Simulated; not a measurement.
# NbC (Niobocarbide, Fm-3m): modes against uniaxial strain along [001]

Wanted: the shifts of the zone-centre modes of NbC (Niobocarbide, Fm-3m) with strain.

Method: DFT PBEsol, scalar-relativistic, plane waves, PAW; PAW set soft_1.

## 1. Set-up

Symmetry: Fm-3m, No. 225, cubic system. Conventional cell: a = 4.469 Å, b = 4.469 Å, c = 4.469 Å, α = 90.00°, β = 90.00°, γ = 90.00°. C has 6 Nb at 2.23 Å nearest. Nearest to Nb lie 6 C at 2.23 Å. Farther neighbours are not listed.

## 2. Bringing the structure to rest

Harmonic phonons are second derivatives at a point where the forces vanish, and they are wanted at zero stress, so atoms and cell are relaxed first.

The input, input.yaml:

```yaml
crystal:
  lattice:
    - [0.0, 2.23455, 2.23455]
    - [2.23455, 0.0, 2.23455]
    - [2.23455, 2.23455, 0.0]
  atoms:
    - { symbol: C, position: [0.5, 0.5, 0.5] }
    - { symbol: Nb, position: [0.0, 0.0, 0.0] }
kpoints:
  mp_grid: { grid: [16, 16, 16] }
hamiltonian:
  xc: pbesol
  pseudopotentials: { kind: paw, paw: { folder: soft_1 }, xc_functional: pbe }
scf:
  occupations: { method: gaussian, width: 0.1 }
output:
  forces: true
  stress: true
  eigenvalues: true
relax:
  adjacent_minimum: "off"
  f_tol: 0.005
  max_steps: 80
  cell: { stress_tol: 0.05 }
```

Started as:

```bash
dft run input.yaml --threads 4 --pin off --max-ram 10240MiB --backend cpu --events-out ev --progress --plain --runs-dir out
```

Numbers of over 12 decimals in the logs are rounded to 6 here.

Log:

```text
Engine: dft, aarch64-unknown-linux-gnu
Pseudopotentials: kind: paw
Pseudopotential: C, paw, valence charge 4, recommended cutoff 420 eV (normal), soft_1/C.paw
Pseudopotential: Nb, paw, valence charge 13, recommended cutoff 420 eV (normal), soft_1/Nb.paw
Functional definition: PBEsol
  exchange = pbesol_x
  correlation = pbesol_c
Crystal: 2 atoms, lattice volume = 22.315 Å³
Basis set: ecut = 420 eV, 411 PW (Γ), exchange–correlation on 48×48×48 points (8 copies of the dense FFT grid, shifted against one another)
Bands: 13, of which v1, the nominal top of the filled ones, is band 9 counted from 1 (8 counted from 0)
Symmetry: 48 space group operations
Space group: Fm-3m (ITA 225), of the structure as read, at distance tolerance 2.8e-5 Å
k-points: 145 of 4096
Non-local potential: C, projectors of the file, l = 0: 2, l = 1: 2, l = 2: 1
Non-local potential: Nb, projectors of the file, l = 0: 3, l = 1: 2, l = 2: 2, l = 3: 1
PAW form: soft (Blöchl's): semilocal exchange-correlation on the pseudo side does not see the compensation charge
PAW frozen core: C, regenerated for the run's functional, and the local potential with it (the file was generated under x = pbe(κ = 0.804, μ = 0.219515), c = pbe(β = 0.066725))
PAW frozen core: Nb, regenerated for the run's functional, and the local potential with it (the file was generated under x = pbe(κ = 0.804, μ = 0.219515), c = pbe(β = 0.066725))
PAW one-centre angular grid: C, 110 points (default); XC on 64 Gauss nodes
PAW one-centre angular grid: Nb, 590 points (default); XC on 64 Gauss nodes
Initial density: superposition of atomic densities (chi_scale 0.1, normalization cell, long waves kept (reshape's long-wave potential 0.00 eV rms))
Initial wavefunctions: pseudopotential atomic-orbital guess
Functional: x = pbesol(κ = 0.804, μ = 0.123457), c = pbesol(β = 0.046)
SCF iter   1: F=—  HF=-4745.556419 eV  |F-HF|=—  |Δ(HF+E_count)|=         —  Δρ=1.59e-1  dr2=8.34e0  ethr=3.10e-3  ⟨swp⟩=5.0  Hψ=9135  notcnv=0
preconditioner: auto → none  [metal: Δε(μ)=0.006 eV  Ē_g=10.626 eV  σ=0.100 eV  W_gap=0.04  n_scr=8 (ndim 8)  ℏωp=23.6 eV  f_vac=0.000  D(μ)=0.82/eV (n_scr^D=8)  sad-step TF]
SCF iter   2: F=—  HF=-4744.478769 eV  |F-HF|=—  |Δ(HF+E_count)|=    1.08e0  Δρ=1.13e-1  dr2=4.20e0  ethr=3.10e-3  ⟨swp⟩=2.1  Hψ=3697  notcnv=0  defer=53
SCF iter   3: F=—  HF=-4743.440599 eV  |F-HF|=—  |Δ(HF+E_count)|=    1.04e0  Δρ=1.99e-2  dr2=1.22e-1  ethr=3.10e-3  ⟨swp⟩=2.7  Hψ=3598  notcnv=0  defer=53
SCF iter   4: F=—  HF=-4743.414649 eV  |F-HF|=—  |Δ(HF+E_count)|=   2.59e-2  Δρ=1.23e-3  dr2=1.46e-4  ethr=7.16e-4  ⟨swp⟩=2.0  Hψ=3603  notcnv=0  defer=53
SCF iter   5: F=—  HF=-4743.414815 eV  |F-HF|=—  |Δ(HF+E_count)|=   1.65e-4  Δρ=2.43e-4  dr2=5.88e-6  ethr=8.59e-7  ⟨swp⟩=2.1  Hψ=2611  notcnv=0  defer=53
SCF iter   6: F=—  HF=-4743.414818 eV  |F-HF|=—  |Δ(HF+E_count)|=   2.70e-6  Δρ=1.73e-5  dr2=1.45e-8  ethr=5.88e-10  ⟨swp⟩=5.0  Hψ=8454  notcnv=0
SCF iter   7: F=-4743.414818 eV  HF=-4743.414818 eV  |F-HF|=1.55e-9  |Δ(HF+E_count)|=   1.99e-8  Δρ=2.65e-6  dr2=1.97e-9  ethr=8.52e-11  ⟨swp⟩=2.0  Hψ=5632  notcnv=0
SCF 1 converged in 7 iterations: F = -4743.414818 eV  dr2 = 1.97e-9
  greatest PAW one-centre occupation: 0.998 electrons in one spin orbital (limit 2), on the Nb atom at site 1 (counted from 0), in its partial waves of l = 0
relax step   1: F+E_penalty+E_count = -4743.41481757 eV  Δ(F+E_penalty+E_count) = +0.000e0 eV  max|allowed force component| = 4.536e-30 eV/Å  Δτ_max = 0.0000 Å  P = -4.033 GPa  Ω = 22.315 Å³  (7 SCF iters, dr2 threshold 1.00e-7 eV, accepted)
Crystal: 2 atoms, lattice volume = 21.881 Å³
Initial density: handed on by an earlier stage of this run
Initial wavefunctions: those handed on with the density
iter 1 solved again at ethr=3.89e-5 eV; its pass at ethr=3.10e-3 eV (dr2=6.61e-3 eV) is discarded
SCF iter   1: F=—  HF=-4743.419273 eV  |F-HF|=—  |Δ(HF+E_count)|=         —  Δρ=4.76e-3  dr2=6.28e-3  ethr=3.89e-5  ⟨swp⟩=1.0  Hψ=10819  notcnv=0
preconditioner: auto → none  [metal: Δε(μ)=0.051 eV  Ē_g=9.566 eV  σ=0.100 eV  W_gap=0.28  n_scr=8 (ndim 8)  ℏωp=23.8 eV  f_vac=0.000  D(μ)=0.70/eV (n_scr^D=0)]
SCF iter   2: F=—  HF=-4743.418076 eV  |F-HF|=—  |Δ(HF+E_count)|=   1.20e-3  Δρ=1.90e-3  dr2=1.06e-3  ethr=3.69e-5  ⟨swp⟩=1.2  Hψ=1948  notcnv=0
SCF iter   3: F=—  HF=-4743.417830 eV  |F-HF|=—  |Δ(HF+E_count)|=   2.47e-4  Δρ=2.57e-4  dr2=1.33e-5  ethr=6.23e-6  ⟨swp⟩=1.6  Hψ=2132  notcnv=0
SCF iter   4: F=—  HF=-4743.417828 eV  |F-HF|=—  |Δ(HF+E_count)|=   1.09e-6  Δρ=3.53e-5  dr2=1.40e-7  ethr=7.81e-8  ⟨swp⟩=2.1  Hψ=2339  notcnv=0
iter 5 did not close the SCF: its close was put off for the readings that it lacked (scf_convergence_deferred on its scf_iter line)
SCF iter   5: F=-4743.417829 eV  HF=-4743.417829 eV  |F-HF|=8.96e-10  |Δ(HF+E_count)|=   4.82e-8  Δρ=5.90e-6  dr2=3.51e-9  ethr=8.25e-10  ⟨swp⟩=2.4  Hψ=2854  notcnv=0
SCF iter   6: F=-4743.417829 eV  HF=-4743.417829 eV  |F-HF|=1.36e-10  |Δ(HF+E_count)|=  7.08e-10  Δρ=7.76e-7  dr2=1.64e-10  ethr=2.07e-11  ⟨swp⟩=1.7  Hψ=5182  notcnv=0
SCF 2 converged in 6 iterations: F = -4743.417829 eV  dr2 = 1.64e-10
relax step   2: F+E_penalty+E_count = -4743.41782854 eV  Δ(F+E_penalty+E_count) = -3.011e-3 eV  max|allowed force component| = 1.630e-29 eV/Å  Δτ_max = 0.0000 Å  P = +2.199 GPa  Ω = 21.881 Å³  energy of the carried Pulay correction = +3.844e-4 eV  (6 SCF iters, dr2 threshold 2.00e-7 eV, accepted)
Crystal: 2 atoms, lattice volume = 22.032 Å³
iter 1 solved again at ethr=4.86e-6 eV; its pass at ethr=3.10e-3 eV (dr2=8.26e-4 eV) is discarded
SCF iter   1: F=—  HF=-4743.418888 eV  |F-HF|=—  |Δ(HF+E_count)|=         —  Δρ=1.68e-3  dr2=7.94e-4  ethr=4.86e-6  ⟨swp⟩=1.0  Hψ=10358  notcnv=0
preconditioner: auto → none  [metal: Δε(μ)=0.090 eV  Ē_g=9.484 eV  σ=0.100 eV  W_gap=0.48  n_scr=8 (ndim 8)  ℏωp=23.7 eV  f_vac=0.000  D(μ)=0.72/eV (n_scr^D=0)]
SCF iter   2: F=—  HF=-4743.418737 eV  |F-HF|=—  |Δ(HF+E_count)|=   1.51e-4  Δρ=6.74e-4  dr2=1.34e-4  ethr=4.67e-6  ⟨swp⟩=1.2  Hψ=1949  notcnv=0
SCF iter   3: F=—  HF=-4743.418705 eV  |F-HF|=—  |Δ(HF+E_count)|=   3.16e-5  Δρ=9.05e-5  dr2=1.65e-6  ethr=7.89e-7  ⟨swp⟩=1.6  Hψ=2177  notcnv=0
iter 4 did not close the SCF: its close was put off for the readings that it lacked (scf_convergence_deferred on its scf_iter line)
SCF iter   4: F=-4743.418705 eV  HF=-4743.418705 eV  |F-HF|=2.09e-10  |Δ(HF+E_count)|=   3.14e-7  Δρ=1.24e-5  dr2=1.62e-8  ethr=9.71e-9  ⟨swp⟩=2.1  Hψ=2362  notcnv=0
iter 5 did not close the SCF: its close was put off for the readings that it lacked (scf_convergence_deferred on its scf_iter line)
SCF iter   5: F=-4743.418705 eV  HF=-4743.418705 eV  |F-HF|=5.28e-11  |Δ(HF+E_count)|=   6.54e-9  Δρ=1.94e-6  dr2=3.44e-10  ethr=9.55e-11  ⟨swp⟩=2.4  Hψ=2897  notcnv=0
SCF iter   6: F=-4743.418705 eV  HF=-4743.418705 eV  |F-HF|=1.64e-11  |Δ(HF+E_count)|=  8.73e-11  Δρ=2.71e-7  dr2=2.07e-11  ethr=2.02e-12  ⟨swp⟩=1.0  Hψ=4866  notcnv=0
SCF 3 converged in 6 iterations: F = -4743.418705 eV  dr2 = 2.07e-11
relax step   3: F+E_penalty+E_count = -4743.41870474 eV  Δ(F+E_penalty+E_count) = -8.762e-4 eV  max|allowed force component| = 3.681e-30 eV/Å  Δτ_max = 0.0000 Å  P = -0.044 GPa  Ω = 22.032 Å³  energy of the carried Pulay correction = +2.496e-4 eV  (6 SCF iters, dr2 threshold 2.00e-7 eV, accepted)
[...]
relax step   4: F+E_penalty+E_count = -4743.41846501 eV  Δ(F+E_penalty+E_count) = +2.397e-4 eV  max|allowed force component| = 2.761e-30 eV/Å  Δτ_max = 0.0000 Å  P = -0.059 GPa  Ω = 22.032 Å³  stress off target by 5.93e-2 GPa  SCF on the basis re-selected at this cell (its energy is not comparable with the rows above)  (8 SCF iters)
[...]
relax step   5: F+E_penalty+E_count = -4743.41846938 eV  Δ(F+E_penalty+E_count) = -4.370e-6 eV  max|allowed force component| = 5.654e-30 eV/Å  Δτ_max = 0.0000 Å  P = -0.001 GPa  Ω = 22.028 Å³  energy of the carried Pulay correction = +3.617e-6 eV  (7 SCF iters, dr2 threshold 8.78e-9 eV, accepted)
iter 1 solved again at ethr=2.89e-8 eV; its pass at ethr=3.10e-3 eV (dr2=4.91e-6 eV) is discarded
SCF iter   1: F=—  HF=-4743.418460 eV  |F-HF|=—  |Δ(HF+E_count)|=         —  Δρ=1.54e-6  dr2=2.05e-10  ethr=2.89e-8  ⟨swp⟩=3.2  Hψ=14963  notcnv=0
eigensolver tolerance schedule: the retry pair's looser diagonalisation over-reported the residual by 23915.85 of it (diagonalisation noise at 0.29 of the residual, at the tolerance the schedule requests for it); recorded, not acted on — ethr = c·dr2/N_el stays at c = 1.0e-1
preconditioner: auto → none  [metal: Δε(μ)=0.082 eV  Ē_g=9.491 eV  σ=0.100 eV  W_gap=0.44  n_scr=8 (ndim 8)  ℏωp=23.7 eV  f_vac=0.000  D(μ)=0.71/eV (n_scr^D=0)]
SCF iter   2: F=—  HF=-4743.418460 eV  |F-HF|=—  |Δ(HF+E_count)|=   7.75e-7  Δρ=7.50e-7  dr2=4.13e-11  ethr=1.21e-12  ⟨swp⟩=3.0  Hψ=3931  notcnv=0
iter 3 did not close the SCF: its close was put off for the readings that it lacked (scf_convergence_deferred on its scf_iter line)
SCF iter   3: F=-4743.418460 eV  HF=-4743.418460 eV  |F-HF|=1.82e-12  |Δ(HF+E_count)|=  9.09e-12  Δρ=4.27e-7  dr2=1.02e-11  ethr=1.00e-12  ⟨swp⟩=1.0  Hψ=1885  notcnv=0
iter 4 did not close the SCF: its close was put off for the readings that it lacked (scf_convergence_deferred on its scf_iter line)
SCF iter   4: F=-4743.418460 eV  HF=-4743.418460 eV  |F-HF|=9.09e-13  |Δ(HF+E_count)|=  6.37e-12  Δρ=3.11e-8  dr2=2.48e-13  ethr=1.00e-12  ⟨swp⟩=1.0  Hψ=1885  notcnv=0
iter 5 did not close the SCF: its close was put off for the readings that it lacked (scf_convergence_deferred on its scf_iter line)
SCF iter   5: F=-4743.418460 eV  HF=-4743.418460 eV  |F-HF|=1.82e-12  |Δ(HF+E_count)|=  2.73e-12  Δρ=1.12e-8  dr2=2.56e-14  ethr=1.00e-12  ⟨swp⟩=1.0  Hψ=1885  notcnv=0
iter 6 did not close the SCF: its close was put off for the readings that it lacked (scf_convergence_deferred on its scf_iter line)
SCF iter   6: F=-4743.418460 eV  HF=-4743.418460 eV  |F-HF|=9.09e-13  |Δ(HF+E_count)|=  1.82e-12  Δρ=4.45e-9  dr2=5.26e-15  ethr=1.00e-12  ⟨swp⟩=1.0  Hψ=1885  notcnv=0
SCF iter   7: F=-4743.418460 eV  HF=-4743.418460 eV  |F-HF|=0.00e0  |Δ(HF+E_count)|=    0.00e0  Δρ=1.57e-9  dr2=6.21e-16  ethr=1.00e-12  ⟨swp⟩=2.0  Hψ=4906  notcnv=0
SCF 6 converged in 7 iterations: F = -4743.418460 eV  dr2 = 6.21e-16
relax step   6: F+E_penalty+E_count = -4743.41845952 eV  Δ(F+E_penalty+E_count) = +9.856e-6 eV  max|allowed force component| = 1.236e-29 eV/Å  Δτ_max = 0.0000 Å  P = -0.001 GPa  Ω = 22.028 Å³  stress off target by 7.86e-4 GPa  SCF on the basis re-selected at this cell (its energy is not comparable with the rows above)  (7 SCF iters)
basis re-selected at this cell: Δ(F+E_penalty+E_count) = +9.856e-6 eV, ΔP = -0.000 GPa vs the last step (what re-selecting the basis moved, of the pressure what is left beyond the Pulay correction that the steps carried, after the strain that the cell walked since its last selection, with what the two solves' SCF thresholds leave and, on support functions, any second-order correction that the steps lacked; it is no m [...]
SCF converged after 7 iterations
Free energy (F): -4743.418460 eV
Harris-Foulkes:  -4743.418460 eV  (|F-HF|=0.00e0)
Internal energy: -4743.414888 eV  (E = F + TS)
E sigma→0 (E₀):  -4743.416674 eV
Entropy (-TS):   -0.003572 eV (-1.786 meV/atom)
Fermi energy:    18.948956 eV
--- Per-component energies (eV) ---
  E_band       = -29.351197
  E_kinetic    = 460.959988
  E_local      = -641.021764  (includes V_loc(G=0)·N_el)
  E_nonlocal   = 117.318100
  E_hartree    = 209.427482
  E_xc         = -213.169449
  E_vxc        = -260.311383  (∫ρ·V_xc dr)
  E_paw        = -3121.394169  (= ΣΔE_a)
  E_vpaw       = -125.151146  (= ΣTr[D̂ρ^β])
  E_aug_tail   = 0.000047  (compensation charges beyond the density's cutoff)
  E_ewald      = -1555.744931
  E_core_change = 0.209810  (= ΣΔE_core)
  E_smearing   = -0.003572  (= −TS)
  E_closure    = 0.000000  (closes the sum)
  Σ components = -4743.418460   (vs F -4743.418460, Δ=0.00e0)
--- Forces (eV/Å), atoms counted from 1 ---
  atom   1  C     -0.00000000     0.00000000    -0.00000000
  atom   2  Nb     0.00000000    -0.00000000     0.00000000
  max |Σ_I F_I| component: 2.16e-29 eV/Å
--- Stress (GPa, compression-positive) ---
       -0.000786      -0.000000      -0.000000
       -0.000000      -0.000786      -0.000000
       -0.000000      -0.000000      -0.000786
  P = ⅓ Tr σ = -0.0008 GPa (-0.008 kbar)
--- Band table (eV; the first three rows and the last of 145) ---
  k-point 0: bands = [... 5 lower, 17.6153, 17.6153, 17.6153, 18.7608, 18.7608, 18.7608, 19.3318, 19.3318]
  k-point 1: bands = [... 5 lower, 17.1538, 17.4543, 17.4543, 18.1571, 18.1571, 19.0257, 20.2970, 20.2970]
  k-point 2: bands = [... 5 lower, 16.2632, 16.6659, 16.6659, 18.2244, 18.2244, 19.4035, 21.6083, 21.6083]
  k-point 144: bands = [... 5 lower, 14.2751, 14.5423, 14.5423, 20.5386, 20.5386, 22.3022, 24.2738, 24.5410]
--- Relaxed structure (4 steps of the walk, 4 accepted, 2 SCFs on fresh bases) ---
  F+E_penalty+E_count = -4743.41845952 eV   max|allowed force component| = 1.236e-29 eV/Å   (the final SCF, on the basis selected at the relaxed cell)
  cell:  # Å, volume = 22.0283 Å³
    - [0, 2.224933, 2.224933]
    - [2.224933, 0, 2.224933]
    - [2.224933, 2.224933, 0]
  atoms:
    - { symbol: C, position: [0.500000, 0.500000, 0.500000] }
    - { symbol: Nb, position: [0, 0, 0] }
```

The job ended after 8 s (4 threads of Arm Neoverse N1, shared host; peak memory 0.35 GiB; 28 s of CPU time).

Step by step:

| step | energy less that of the first step (eV) | largest force component (eV/Å) | pressure (GPa) | volume (Å³) |
| --- | --- | --- | --- | --- |
| 1 | 0.0000 | 0.0000 | -4.03 | 22.32 |
| 2 | -0.0030 | 0.0000 | 2.20 | 21.88 |
| 3 | -0.0039 | 0.0000 | -0.04 | 22.03 |
| 4* | -0.0036 | 0.0000 | -0.06 | 22.03 |
| 5 | -0.0037 | 0.0000 | 0.00 | 22.03 |
| 6* | -0.0036 | 0.0000 | 0.00 | 22.03 |

Relaxation steps marked * repeat the geometry before them on a plane-wave basis chosen anew for their cell, so energy and pressure can jump there.

Forces are held to the 48 operations that the run works with; a distortion that breaks them can't arise in this run.

| conventional cell, symmetrised | before | after | change |
| --- | --- | --- | --- |
| a (Å) | 4.469 | 4.450 | -0.4 % |
| b (Å) | 4.469 | 4.450 | -0.4 % |
| c (Å) | 4.469 | 4.450 | -0.4 % |
| volume (Å³/atom) | 11.16 | 11.01 | -1.3 % |

The relaxed structure:

```xyz
2
Lattice="0.0000 2.2249 2.2249 2.2249 0.0000 2.2249 2.2249 2.2249 0.0000" Properties=species:S:1:pos:R:3 pbc="T T T"
C     2.2249    2.2249    2.2249
Nb    0.0000    0.0000    0.0000
```

This step gave:

- pressure: -7.86e-4 GPa
- volume per atom: 11.01 Å³
- gap on the k-mesh: 0 eV

In this step the volume went from 11.16 to 11.01 Å³/atom.

## 3. Tight relaxation

Phonons need small forces and stress, so the relaxation is finished with tight tolerances on 16×16×16 k points.

input.yaml, the sections that differ from step 2:

```yaml
crystal:
  lattice:
    - [0.0, 2.2249334338, 2.2249334338]
    - [2.2249334338, 0.0, 2.2249334338]
    - [2.2249334338, 2.2249334338, 0.0]
  atoms:
    - { symbol: C, position: [0.5, 0.5, 0.5] }
    - { symbol: Nb, position: [0.0, 0.0, 0.0] }
scf:
  occupations: { method: methfessel_paxton, width: 0.2 }
relax:
  adjacent_minimum: "off"
  f_tol: 0.001
  max_steps: 60
  cell: { stress_tol: 0.01 }
# kpoints, hamiltonian, output: as in step 2
```

Log:

```text
[...]
Crystal: 2 atoms, lattice volume = 22.028 Å³
Basis set: ecut = 420 eV, 411 PW (Γ), exchange–correlation on 48×48×48 points (8 copies of the dense FFT grid, shifted against one another)
Bands: 13, of which v1, the nominal top of the filled ones, is band 9 counted from 1 (8 counted from 0)
Symmetry: 48 space group operations
[...]
k-points: 145 of 4096
[...]
k-point 144: bands = [... 5 lower, 14.2763, 14.5435, 14.5435, 20.5402, 20.5402, 22.3040, 24.2757, 24.5431, ... 4 higher]
--- Relaxed structure (2 steps of the walk, 2 accepted, 1 SCFs on fresh bases) ---
[...]
cell:  # Å, volume = 22.0268 Å³
    - [0, 2.224882, 2.224882]
    - [2.224882, 0, 2.224882]
    - [2.224882, 2.224882, 0]
  atoms:
    - { symbol: C, position: [0.5, 0.5, 0.5] }
    - { symbol: Nb, position: [0, 0, 0] }
[key lines of the parts left out:]
SCF converged after 5 iterations
Free energy (F): -4743.416643 eV
Fermi energy:    18.956885 eV
P = ⅓ Tr σ = 0.0073 GPa (0.073 kbar)
```

The job ended after 4.4 s (4 threads; peak memory 0.35 GiB; 16 s of CPU time).

Little changed from the start: no atom moved by 0.005 Å and no cell edge by 0.1 %.

Numbers from this step:

- pressure: 0.007291 GPa

The forces vanish by symmetry and the pressure is 0.007 GPa, within the tolerances set. The cell now holds 11.01 Å³/atom.

(Continued in part 2 of 2.)

[Logs are printed without paths, hosts, clocks, repeated set-up lines and the standing remarks that a program may print on its own settings, such as how far it seeks lower states.]

[Hosts, paths, dates, database ids (printed as entryN), source tags and the programs' standing remarks are cut or masked in the printed files.]
